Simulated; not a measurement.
# Monolayer H-MoTe2, strain +4 %: surface electronic structure, part 2 of 2

Wanted: the bands by layer, the work function or ionisation potential, and valence spectra of monolayer H-MoTe2, strain +4 %. Spin–orbit coupling is left out of the bands unless a step names it.

DFT, PBEsol, plane-wave PAW, scalar-relativistic; PAW set soft_1.

So far, gap on the k-mesh (eV): step 2 (the crystal that the slab is cut from) 0.737.

### Step 4. Layer-resolved bands, DOS and potential (continued)

A(k,E), total over k along the path and E. Zero: valence-band maximum.

Values in eV⁻¹, 12 rows by 16 columns, each cell a mean:
```
0.95 0.91 0.84 0.76 0.49 0.41 0.77 0.54 0.38 0.67 0.89 1.29 2.07 1.58 1.02 0.95
0.71 0.49 0.43 0.45 1.16 2.80 3.20 3.19 1.99 0.90 1.01 0.95 0.70 0.98 0.88 0.74
1.35 1.69 2.01 2.36 2.24 0.87 0.26 0.42 1.62 2.25 1.75 1.24 1.02 1.08 1.26 1.32
0.99 0.91 0.72 0.47 0.25 0.19 0.18 0.18 0.20 0.27 0.40 0.79 1.00 0.95 0.96 0.99
0.98 0.92 0.81 1.03 1.46 1.30 1.09 1.16 1.29 0.82 0.40 0.56 0.90 0.93 0.95 0.99
0.84 1.03 1.28 1.45 1.23 1.93 2.69 2.35 1.76 2.12 2.50 2.31 1.95 1.65 0.98 0.83
0.70 0.77 1.36 1.54 2.24 2.40 1.93 2.18 2.23 1.41 1.08 1.02 0.97 1.12 1.22 0.72
2.06 2.24 1.92 1.77 0.98 0.28 0.17 0.20 0.63 1.49 1.43 1.06 1.08 1.21 1.76 2.05
2.09 1.61 1.40 1.08 0.81 0.36 0.20 0.25 0.61 0.99 1.29 1.14 1.05 1.05 1.22 2.06
0.32 0.42 0.23 0.13 0.24 0.65 0.80 0.75 0.42 0.15 0.30 0.87 0.95 0.96 0.84 0.35
0.06 0.06 0.05 0.04 0.04 0.05 0.05 0.05 0.04 0.04 0.05 0.08 0.12 0.10 0.07 0.06
0.03 0.03 0.02 0.02 0.02 0.02 0.02 0.02 0.02 0.02 0.02 0.03 0.03 0.03 0.03 0.03
```
Columns: k along the path (Å⁻¹) from 0 to 2.71; rows upwards: E (eV) from -7.28 to 4.27.

A(k,E), top over k along the path and E. Zero: valence-band maximum.

Values in eV⁻¹, 12 rows by 16 columns, each cell a mean:
```
0.14 0.15 0.17 0.18 0.13 0.11 0.23 0.16 0.10 0.18 0.23 0.33 0.53 0.37 0.18 0.14
0.10 0.09 0.08 0.10 0.30 0.79 0.96 0.93 0.54 0.22 0.20 0.19 0.14 0.22 0.18 0.10
0.21 0.24 0.29 0.43 0.51 0.23 0.07 0.11 0.39 0.47 0.29 0.13 0.06 0.08 0.14 0.21
0.05 0.05 0.08 0.09 0.05 0.04 0.04 0.04 0.05 0.05 0.07 0.09 0.07 0.06 0.05 0.04
0.08 0.09 0.11 0.22 0.32 0.25 0.18 0.20 0.26 0.16 0.07 0.10 0.18 0.13 0.10 0.08
0.19 0.26 0.31 0.31 0.23 0.35 0.47 0.42 0.34 0.44 0.51 0.50 0.45 0.42 0.24 0.19
0.21 0.22 0.33 0.32 0.39 0.32 0.20 0.26 0.34 0.24 0.19 0.19 0.19 0.26 0.34 0.21
0.60 0.62 0.49 0.41 0.17 0.04 0.02 0.03 0.10 0.32 0.37 0.25 0.24 0.27 0.47 0.60
0.57 0.42 0.35 0.24 0.18 0.08 0.04 0.05 0.13 0.22 0.32 0.34 0.33 0.32 0.34 0.56
0.09 0.11 0.05 0.03 0.05 0.15 0.18 0.17 0.09 0.03 0.07 0.23 0.27 0.28 0.24 0.09
0.02 0.01 0.01 0.01 0.01 0.01 0.01 0.01 0.01 0.01 0.01 0.02 0.03 0.03 0.02 0.02
0.01 0.01 0.01 0.00 0.00 0.00 0.00 0.00 0.00 0.00 0.01 0.01 0.01 0.01 0.01 0.01
```
Columns: k along the path (Å⁻¹) from 0 to 2.71; rows upwards: E (eV) from -7.28 to 4.27.

A(k,E), middle over k along the path and E. Zero: valence-band maximum.

Values in eV⁻¹, 12 rows by 16 columns, each cell a mean:
```
0.37 0.34 0.30 0.24 0.12 0.08 0.14 0.10 0.08 0.17 0.26 0.39 0.59 0.47 0.36 0.37
0.39 0.21 0.16 0.16 0.35 0.72 0.70 0.76 0.55 0.28 0.34 0.32 0.23 0.34 0.35 0.41
0.69 0.91 1.00 1.03 0.81 0.24 0.06 0.10 0.53 0.88 0.84 0.74 0.69 0.74 0.77 0.68
0.62 0.58 0.42 0.21 0.08 0.06 0.05 0.05 0.06 0.10 0.19 0.49 0.70 0.65 0.63 0.62
0.67 0.57 0.42 0.34 0.38 0.37 0.35 0.36 0.36 0.28 0.16 0.21 0.32 0.45 0.59 0.67
0.24 0.27 0.35 0.46 0.41 0.59 0.83 0.72 0.54 0.68 0.86 0.73 0.54 0.39 0.26 0.24
0.13 0.15 0.30 0.44 0.77 1.10 1.07 1.10 0.90 0.46 0.33 0.29 0.27 0.26 0.22 0.13
0.43 0.49 0.46 0.46 0.37 0.12 0.08 0.09 0.26 0.42 0.33 0.34 0.38 0.40 0.44 0.43
0.31 0.27 0.32 0.37 0.30 0.14 0.08 0.10 0.23 0.36 0.34 0.18 0.14 0.15 0.19 0.31
0.05 0.07 0.05 0.04 0.09 0.25 0.31 0.29 0.16 0.05 0.08 0.16 0.14 0.14 0.11 0.05
0.01 0.01 0.01 0.01 0.01 0.02 0.02 0.02 0.02 0.01 0.01 0.02 0.02 0.02 0.01 0.01
0.01 0.01 0.01 0.01 0.01 0.01 0.01 0.01 0.01 0.01 0.01 0.01 0.01 0.01 0.01 0.01
```
Columns: k along the path (Å⁻¹) from 0 to 2.71; rows upwards: E (eV) from -7.28 to 4.27.

Peaks of A(k,E) at the labelled points: for each region the eleven nearest the zero at most, each over 6 % of that point's highest, and the highest may be left out; weight and spread sum the levels within three half widths or 0.3 eV, so near peaks share levels. Peaks of the spectral function, the first 40 of 78 rows:

| point | weight on | E (eV) | A (1/eV) | weight near the peak | rms spread of levels (eV) |
| --- | --- | --- | --- | --- | --- |
| K | total | -4.12 | 3.679 | 2 | 0.07 |
| K | total | -3.54 | 2.569 | 1 | 0 |
| K | total | -2.86 | 2.739 | 2 | 0.153 |
| K | total | -2.58 | 2.684 | 2 | 0.153 |
| K | total | -1.38 | 2.244 | 1 | 0 |
| K | total | 0 | 2.259 | 1 | 0 |
| K | total | 0.84 | 2.261 | 1 | 0 |
| K | total | 2.28 | 3.173 | 2 | 0.091 |
| K | total | 2.36 | 3.172 | 2 | 0.091 |
| K | total | 3.92 | 2.226 | 1 | 0 |
| K | top | -4.1 | 1.018 | 0.548 | 0.07 |
| K | top | -3.54 | 0.706 | 0.274 | 0 |
| K | top | -2.84 | 0.735 | 0.63 | 0.15 |
| K | top | -2.58 | 0.95 | 0.63 | 0.15 |
| K | top | -1.38 | 0.536 | 0.239 | 0 |
| K | top | 0 | 0.171 | 0.072 | 0 |
| K | top | 0.84 | 0.075 | 0.026 | 0 |
| K | top | 2.24 | 0.556 | 0.303 | 0.08 |
| K | top | 3.92 | 0.313 | 0.137 | 0 |
| K | middle | -4.16 | 0.501 | 0.252 | 0.065 |
| K | middle | -3.54 | 0.461 | 0.18 | 0 |
| K | middle | -2.86 | 0.832 | 0.401 | 0.085 |
| K | middle | -1.38 | 0.577 | 0.253 | 0 |
| K | middle | 0 | 1.611 | 0.729 | 0 |
| K | middle | 0.84 | 1.442 | 0.644 | 0 |
| K | middle | 2.4 | 1.84 | 1.067 | 0.087 |
| K | middle | 3.92 | 0.872 | 0.39 | 0 |
| Γ | total | -4.68 | 2.145 | 1 | 0 |
| Γ | total | -1.84 | 4.502 | 2 | 0 |
| Γ | total | -1.02 | 5.536 | 3 | 0.074 |
| Γ | total | -0.02 | 2.308 | 1 | 0 |
| Γ | total | 2.9 | 5.053 | 4 | 0.164 |
| Γ | total | 3.22 | 5.066 | 4 | 0.164 |
| Γ | top | -4.68 | 0.487 | 0.228 | 0 |
| Γ | top | -1.84 | 0.403 | 0.165 | 0 |
| Γ | top | -1.12 | 0.964 | 0.549 | 0.077 |
| Γ | top | -0.02 | 0.374 | 0.161 | 0 |
| Γ | top | 2.9 | 1.508 | 1.211 | 0.164 |
| Γ | top | 3.22 | 1.546 | 1.211 | 0.164 |
| Γ | middle | -4.68 | 0.82 | 0.382 | 0 |

The DOS has structure finer than the step of the table below, so its rows give means over 1 eV, whole bins alone (the curve runs from -14.1 to 5.64 eV). Peaks (eV: height): total -3.2: 5.05, -1.3: 5.04, -0.6: 5.39, 1.6: 5.51; Te 5p -4.1: 2.81, -3.2: 3.11, -1.2: 3.21, -0.6: 2.61; Mo 4d -2.4: 1.84, -0.5: 2.70, 1.6: 3.62, 2.2: 2.23; Te 5s -10.7: 3.13, -10.2: 2.56, -3.3: 0.388; Mo 5s -3.3: 0.258, 4.3: 0.398, 4.9: 0.519, 5.4: 0.237.

* holds the states left over by the projection beside any projected weight of its own. The DOS by E, zero at the valence-band maximum; means over each step; values in states/eV/cell:

| E (eV) | total | Te 5p | Mo 4d | Te 5s | Mo 5s | Mo 5p* | Te 4d |
| --- | --- | --- | --- | --- | --- | --- | --- |
| -13 | 5.5e-4 | 7.1e-6 | 0 | 3.4e-4 | 2.1e-4 | 0 | 0 |
| -12 | 0.523 | 0.0177 | 0.00465 | 0.343 | 0.156 | 0.00174 | 1.7e-5 |
| -11 | 2.09 | 0.0833 | 0.105 | 1.76 | 0.129 | 0.0171 | 2.0e-4 |
| -10 | 1.39 | 0.0238 | 0.172 | 1.18 | 0.00318 | 0.00472 | 9.9e-5 |
| -9 | 0 | 0 | 0 | 0 | 0 | 0 | 0 |
| -8 | 0 | 0 | 0 | 0 | 0 | 0 | 0 |
| -7 | 0 | 0 | 0 | 0 | 0 | 0 | 0 |
| -6 | 0 | 0 | 0 | 0 | 0 | 0 | 0 |
| -5 | 0.708 | 0.482 | 0.119 | 0.0195 | 0.0769 | 0.0104 | 2.9e-4 |
| -4 | 2.35 | 1.55 | 0.633 | 0.0508 | 0.0798 | 0.0332 | 0.00106 |
| -3 | 2.96 | 1.87 | 0.769 | 0.165 | 0.102 | 0.0506 | 0.00131 |
| -2 | 2.76 | 1.38 | 1.30 | 0.0204 | 0.0145 | 0.0410 | 0.00175 |
| -1 | 3.69 | 2.14 | 1.39 | 0.0716 | 0.0177 | 0.0704 | 0.00130 |
| 0 | 1.53 | 0.463 | 1.01 | 0.0167 | 0.0101 | 0.0315 | 6.4e-4 |
| 1 | 1.26 | 0.229 | 0.968 | 0.00310 | 0.0407 | 0.0189 | 3.1e-4 |
| 2 | 3.56 | 1.31 | 2.00 | 0.0831 | 0.0340 | 0.136 | 0.00149 |
| 3 | 1.93 | 1.06 | 0.721 | 0.0491 | 0.00176 | 0.0937 | 8.0e-4 |
| 4 | 1.56 | 0.668 | 0.522 | 0.0554 | 0.127 | 0.185 | 5.9e-4 |
| 5 | 1.52 | 0.0955 | 0.0273 | 0.0196 | 0.241 | 1.14 | 3.2e-4 |

Sums over each group's atoms; a table of it gives point samples, which can step over narrow peaks. The DOS of the group by E, zero at the valence-band maximum; 7 of 8 lines; values in states/eV:

| E (eV) | layer 2: Mo 4d | layer 1: Te 5p | layer 3: Te 5p | layer 1: Te 5s | layer 3: Te 5s | layer 2: Mo 5s | layer 1: Te 4d |
| --- | --- | --- | --- | --- | --- | --- | --- |
| -13 | 0 | 0 | 0 | 0 | 0 | 0 | 0 |
| -12 | 0.00379 | 0.00960 | 0.00960 | 0.214 | 0.214 | 0.216 | 7.4e-6 |
| -11 | 0.0838 | 0.0467 | 0.0467 | 0.955 | 0.955 | 0.150 | 1.1e-4 |
| -10 | 0.203 | 0.00384 | 0.00384 | 0.603 | 0.603 | 0 | 3.1e-5 |
| -9 | 0 | 0 | 0 | 0 | 0 | 0 | 0 |
| -8 | 0 | 0 | 0 | 0 | 0 | 0 | 0 |
| -7 | 0 | 0 | 0 | 0 | 0 | 0 | 0 |
| -6 | 0 | 0 | 0 | 0 | 0 | 0 | 0 |
| -5 | 0.0805 | 0.217 | 0.217 | 0.00631 | 0.00631 | 0.0776 | 9.2e-5 |
| -4 | 1.09 | 1.24 | 1.24 | 0.0318 | 0.0318 | 0.0490 | 8.0e-4 |
| -3 | 0.793 | 0.829 | 0.829 | 0.0819 | 0.0819 | 0.0958 | 6.5e-4 |
| -2 | 1.15 | 0.748 | 0.748 | 0.0130 | 0.0130 | 0.0313 | 8.8e-4 |
| -1 | 0.807 | 0.963 | 0.963 | 0.0387 | 0.0387 | 0.00468 | 3.8e-4 |
| 0 | 0.668 | 0.0826 | 0.0826 | 0.00520 | 0.00520 | 0.00547 | 1.9e-4 |
| 1 | 0.646 | 0.0368 | 0.0368 | 3.4e-5 | 3.4e-5 | 0.0421 | 6.2e-5 |
| 2 | 1.27 | 0.496 | 0.496 | 0.0486 | 0.0486 | 0.00992 | 5.7e-4 |
| 3 | 0.375 | 0.374 | 0.374 | 0.00935 | 0.00935 | 4.8e-4 | 2.1e-4 |
| 4 | 0.123 | 0.0687 | 0.0687 | 0.0111 | 0.0111 | 0.0728 | 7.5e-5 |
| 5 | 0.0513 | 0.0914 | 0.0914 | 0.0121 | 0.0121 | 0.445 | 3.2e-4 |

This run's widths, added to any smearing of the DOS itself: Gaussian 0.2 eV, Lorentzian 0.1 eV plus 0.08 an eV of depth. Intensity against binding energy, zero at the valence-band maximum; values in % of the maximum within 13 eV:

| binding energy (eV) | 21.2 eV | 40.8 eV | 100 eV | 1486.7 eV | 5950 eV |
| --- | --- | --- | --- | --- | --- |
| -1.0 | 1.68 | 1.62 | 2.03 | 1.91 | 2.00 |
| -0.5 | 3.46 | 3.42 | 3.76 | 3.65 | 3.45 |
| 0.0 | 34.4 | 36.6 | 29.0 | 30.5 | 20.1 |
| 0.5 | 97.8 | 97.2 | 97.8 | 98.3 | 85.5 |
| 1.0 | 60.1 | 53.4 | 77.2 | 72.9 | 82.9 |
| 1.5 | 62.3 | 60.4 | 66.4 | 65.6 | 61.5 |
| 2.0 | 58.3 | 55.9 | 63.8 | 62.5 | 60.2 |
| 2.5 | 59.4 | 54.3 | 72.4 | 69.1 | 74.4 |
| 3.0 | 46.1 | 40.0 | 68.0 | 61.1 | 75.9 |
| 3.5 | 35.0 | 29.6 | 53.8 | 48.0 | 61.5 |
| 4.0 | 41.2 | 35.2 | 57.9 | 53.2 | 64.5 |
| 4.5 | 27.8 | 23.0 | 42.9 | 38.2 | 49.0 |
| 5.0 | 11.0 | 8.77 | 18.6 | 16.1 | 21.8 |
| 5.5 | 3.65 | 3.05 | 6.52 | 5.52 | 7.65 |
| 6.0 | 1.91 | 1.66 | 3.91 | 3.15 | 4.64 |
| 6.5 | 1.28 | 1.15 | 3.21 | 2.43 | 3.89 |
| 7.0 | 0.973 | 0.922 | 3.15 | 2.24 | 3.90 |
| 7.5 | 0.826 | 0.829 | 3.53 | 2.37 | 4.46 |
| 8.0 | 0.786 | 0.847 | 4.46 | 2.86 | 5.71 |
| 8.5 | 0.869 | 1.01 | 6.34 | 3.93 | 8.20 |
| 9.0 | 1.19 | 1.48 | 10.5 | 6.39 | 13.7 |
| 9.5 | 2.23 | 2.92 | 21.8 | 13.1 | 28.4 |
| 10.0 | 5.03 | 6.72 | 51.4 | 30.8 | 67.1 |
| 10.5 | 6.14 | 8.45 | 75.2 | 44.5 | 98.9 |
| 11.0 | 3.93 | 5.88 | 63.8 | 37.3 | 84.4 |
| 11.5 | - | 3.20 | 39.7 | 23.0 | 52.4 |
| 12.0 | - | 1.80 | 24.0 | 13.8 | 31.6 |
| 12.5 | - | 1.02 | 13.0 | 7.47 | 17.1 |
| 13.0 | - | 0.626 | 6.98 | 4.06 | 9.17 |
| 13.5 | - | 0.433 | 4.34 | 2.55 | 5.68 |
| 14.0 | - | 0.326 | 2.99 | 1.78 | 3.92 |

Maxima picked by a test of local sharpness, so broad peaks and shoulders can be missing; peaks within 0.45 eV of a curve's cut are left out. Valence peaks, by row:

| photon energy (eV) | binding energy (eV) | height (% of the maximum within 13 eV) | main shell | its share (%) |
| --- | --- | --- | --- | --- |
| 21.2 | 10.38 | 6.315 | Mo 4d | 86.34 |
| 21.2 | 4.083 | 42.36 | Mo 4d | 60.18 |
| 21.2 | 3.133 | 49.53 | Mo 4d | 60.25 |
| 21.2 | 2.333 | 64.72 | Mo 4d | 72.93 |
| 21.2 | 1.233 | 75.72 | Mo 4d | 69.01 |
| 21.2 | 0.4827 | 100 | Mo 4d | 80.64 |
| 40.8 | 10.38 | 8.594 | Mo 4d | 72.6 |
| 40.8 | 4.083 | 36.22 | Mo 4d | 79.84 |
| 40.8 | 3.133 | 42.55 | Mo 4d | 79.57 |
| 40.8 | 2.333 | 61.06 | Mo 4d | 87.7 |
| 40.8 | 1.283 | 69.97 | Mo 4d | 86.39 |
| 40.8 | 0.4327 | 100 | Mo 4d | 92.53 |
| 100 | 10.58 | 75.94 | Te 5s | 92.44 |
| 100 | 4.083 | 59.73 | Te 5p | 63.87 |
| 100 | 3.183 | 76.22 | Te 5p | 59.04 |
| 100 | 2.433 | 74.73 | Te 5p | 56.57 |
| 100 | 1.183 | 92.1 | Te 5p | 59.09 |
| 100 | 0.5327 | 100 | Mo 4d | 48.93 |
| 1487 | 10.58 | 44.87 | Te 5s | 87.8 |
| 1487 | 4.083 | 54.82 | Te 5p | 60.58 |
| 1487 | 3.183 | 67.65 | Te 5p | 57.9 |
| 1487 | 2.383 | 72.12 | Te 5p | 49.74 |
| 1487 | 1.233 | 87.89 | Te 5p | 52.57 |
| 1487 | 0.5327 | 100 | Mo 4d | 57.08 |
| 5950 | 10.58 | 100 | Te 5s | 95.75 |
| 5950 | 4.083 | 66.48 | Te 5p | 81.71 |
| 5950 | 3.183 | 86.44 | Te 5p | 74.13 |
| 5950 | 2.483 | 75.29 | Te 5p | 80.57 |
| 5950 | 1.183 | 96.32 | Te 5p | 80.45 |
| 5950 | 0.5827 | 89.8 | Te 5p | 76.1 |

From the valence-band maximum. Table of planar mean, electrostatic potential by z:

| z (Å) | planar mean, electrostatic potential (eV) |
| --- | --- |
| 0.0 | 5.16 |
| 0.5 | 5.16 |
| 1.0 | 5.16 |
| 1.5 | 5.16 |
| 2.0 | 5.16 |
| 2.5 | 5.16 |
| 3.0 | 5.16 |
| 3.5 | 5.16 |
| 4.0 | 5.16 |
| 4.5 | 5.15 |
| 5.0 | 5.11 |
| 5.5 | 4.97 |
| 6.0 | 4.37 |
| 6.5 | 1.93 |
| 7.0 | -5.06 |
| 7.5 | -5.38 |
| 8.0 | -6.63 |
| 8.5 | -5.03 |
| 9.0 | -10.6 |
| 9.5 | -11.7 |
| 10.0 | -5.68 |
| 10.5 | -6.52 |
| 11.0 | -5.37 |
| 11.5 | -5.64 |
| 12.0 | 0.722 |
| 12.5 | 4.11 |
| 13.0 | 4.90 |
| 13.5 | 5.10 |
| 14.0 | 5.15 |
| 14.5 | 5.16 |
| 15.0 | 5.16 |
| 15.5 | 5.16 |
| 16.0 | 5.16 |
| 16.5 | 5.16 |
| 17.0 | 5.16 |
| 17.5 | 5.16 |
| 18.0 | 5.16 |

Shapes are the site's partial DOS without matrix elements, which overweights lines from ligand s bands. The intensity, Mo L-beta2 by emission energy less the core level's binding energy, zero at the valence-band maximum; read off at these points:

emission energy less the core level's binding energy (eV), intensity, Mo L-beta2 (% of the unpolarised maximum) and a bar:
```
    -14.0        2.1 
    -13.5        2.5 
    -13.0        3.1 
    -12.5        3.8 #
    -12.0        5.0 #
    -11.5        6.5 #
    -11.0        8.2 ##
    -10.5        9.4 ##
    -10.0        9.3 ##
     -9.5        8.2 ##
     -9.0        7.3 ##
     -8.5        6.9 #
     -8.0        7.1 ##
     -7.5        7.8 ##
     -7.0        9.2 ##
     -6.5       11.4 ###
     -6.0       15.0 ####
     -5.5       20.8 ######
     -5.0       29.6 ########
     -4.5       41.1 ############
     -4.0       52.2 ###############
     -3.5       62.1 ##################
     -3.0       73.1 ######################
     -2.5       84.6 #########################
     -2.0       93.7 ############################
     -1.5       98.7 ##############################
     -1.0       99.9 ##############################
     -0.5       94.2 ############################
      0.0       73.1 ######################
      0.5       47.1 ##############
      1.0       29.7 ########
```

The spectra weight each projected shell by its atomic cross section (Dirac–Hartree–Slater) and angular factor, for unpolarised light with the analyser at 54.7° from the beam. Broadening, on top of any smearing of the DOS itself: a Gaussian of 0.2 eV and a Lorentzian of 0.1 eV plus 0.08 times the binding energy (full widths), Fermi edge at 300 K. Each atom is damped by exp[−depth/(λ cos θ)], θ = 0° from the normal, λ from the universal curve. Curves are cut 10 eV under the photon energy, above any shell that the free atom's threshold puts out of reach, or at the lower edge of the window: 11.2 eV at 21.2 eV, 14.1 eV at 40.8 eV, 14.1 eV at 100 eV, 14.1 eV at 1486.7 eV and 14.1 eV at 5950 eV. A star in tables and legends marks shells that hold the states left over by the projection (1.1 % of the filled ones), a stand-in for orbitals that the files don't project on. Dipole terms alone, which is rough above 3 keV; no background, satellites or final-state effects.

Share of each shell in the spectrum's area (%), by photon energy:

| shell | 21.2 eV | 40.8 eV | 100 eV | 1486.7 eV | 5950 eV |
| --- | --- | --- | --- | --- | --- |
| Te 5s | 0.3 | 2.0 | 34.8 | 23.6 | 42.4 |
| Te 5p | 28.8 | 12.9 | 37.1 | 39.1 | 47.3 |
| Mo 5s | 0.0 | 0.2 | 1.8 | 1.0 | 1.6 |
| Mo 4d | 70.9 | 84.9 | 25.4 | 35.9 | 8.4 |

Regions along c: top from 10.6 to 15.0 Å, middle from 8.7 to 9.9 Å.

States with weight above 0.08 nearest the zero at K of the zone, within the window kept, -5.0 to 4.3 eV (levels that the program groups as degenerate share a row):

| E (eV) | weight, total | weight, top | weight, middle |
| --- | --- | --- | --- |
| -4.05 | 1.00 | 0.30 | 0.08 |
| -3.54 | 1.00 | 0.27 | 0.18 |
| -2.87 | 1.00 | 0.24 | 0.37 |
| -2.56 | 1.00 | 0.39 | 0.03 |
| -1.39 | 1.00 | 0.24 | 0.25 |
| 0.00 | 1.00 | 0.07 | 0.73 |
| 0.83 | 1.00 | 0.03 | 0.64 |
| 2.23 | 1.00 | 0.23 | 0.37 |
| 2.41 | 1.00 | 0.08 | 0.69 |
| 3.92 | 1.00 | 0.14 | 0.39 |

States with weight above 0.08 nearest the zero at Γ of the zone, within the window kept, -5.0 to 4.3 eV (levels that the program groups as degenerate share a row):

| E (eV) | weight, total | weight, top | weight, middle |
| --- | --- | --- | --- |
| -4.67 | 1.00 | 0.23 | 0.38 |
| -1.84 | 2.00 | 0.17 | 1.23 |
| -1.16 | 1.00 | 0.32 | 0.07 |
| -1.00 | 2.00 | 0.23 | 0.78 |
| -0.03 | 1.00 | 0.16 | 0.32 |
| 2.89 | 2.00 | 0.60 | 0.34 |
| 3.22 | 2.00 | 0.61 | 0.53 |

States with weight above 0.08 nearest the zero at M of the zone, within the window kept, -5.0 to 4.3 eV (levels that the program groups as degenerate share a row):

| E (eV) | weight, total | weight, top | weight, middle |
| --- | --- | --- | --- |
| -3.20 | 1.00 | 0.22 | 0.39 |
| -2.30 | 1.00 | 0.17 | 0.29 |
| -1.21 | 1.00 | 0.28 | 0.20 |
| -0.57 | 1.00 | 0.13 | 0.45 |
| -0.55 | 1.00 | 0.27 | 0.20 |
| 1.25 | 1.00 | 0.06 | 0.76 |
| 1.58 | 1.00 | 0.04 | 0.71 |
| 3.36 | 1.00 | 0.19 | 0.31 |
| 3.73 | 1.00 | 0.27 | 0.32 |
| 4.06 | 1.00 | 0.29 | 0.24 |

The largest force component on a free atom is 0.083 eV/Å. The relaxation held a dispersion term that this run leaves out, so the two needn't agree; the term doesn't enter the levels.

### Step 5. Outcome

| Property | Result |
| --- | --- |
| ionisation potential | 5.16 eV |
| electron affinity (Kohn–Sham) | 4.33 eV |

In words: The valence top of monolayer H-MoTe2, strain +4 % lies 5.16 eV below the vacuum and the lowest empty level 4.33 eV. The gap on the path is direct at K. At 21.2 eV the valence spectrum has its highest listed peaks within 10.8 eV at 0.5 eV (Mo 4d), 1.2 eV (Mo 4d), 2.3 eV (Mo 4d), 3.1 eV (Mo 4d) and 4.1 eV (Mo 4d). At 1486.7 eV the valence spectrum has its highest listed peaks within 13 eV at 0.5 eV (Mo 4d), 1.2 eV (Te 5p), 2.4 eV (mixed, Te 5p leading), 3.2 eV (Te 5p) and 4.1 eV (Te 5p). The shell named is the one with most of the intensity, cross sections included, not always the one with most states there. In the main run, from 1486.7 eV towards hard X-rays the Te 5s share grows by 19 points, as its cross section falls more slowly with photon energy than those of the shells it gains on. The strain counts from the parent's lattice, not from this functional's own. Spin–orbit coupling is left out, which matters for the heavy atoms here. The affinity uses the Kohn–Sham gap, which is too small, so the true affinity is lower and the true ionisation potential usually higher.

Run times and hardware (Te2Mo, cutoff 420 eV), all on 4 threads of Arm Neoverse V2, shared host:

| run | level | atoms | k-mesh | dense mesh | wall time |
| --- | --- | --- | --- | --- | --- |
| SCF and DOS | PBEsol | 6 | 12×12×2 | 12×12×4 | 12 s |
| relaxation of atoms | PBEsol+D3(BJ) | 3 | 6×6×1 | – | 3.9 s |
| SCF, states at listed k-points and DOS | PBEsol | 3 | 12×12×1 | – | 9.5 s |

[Logs are printed without paths, hosts, clocks, repeated set-up lines and the standing remarks that a program may print on its own settings, such as how far it seeks lower states.]

[Hosts, paths, dates, database ids (printed as entryN), source tags and the programs' standing remarks are cut or masked in the printed files.]

[Maps of the electrostatic potential energy from the program leave out the sawtooth potential of an applied field or a dipole correction, so their vacuum need not be flat; work functions include it.]
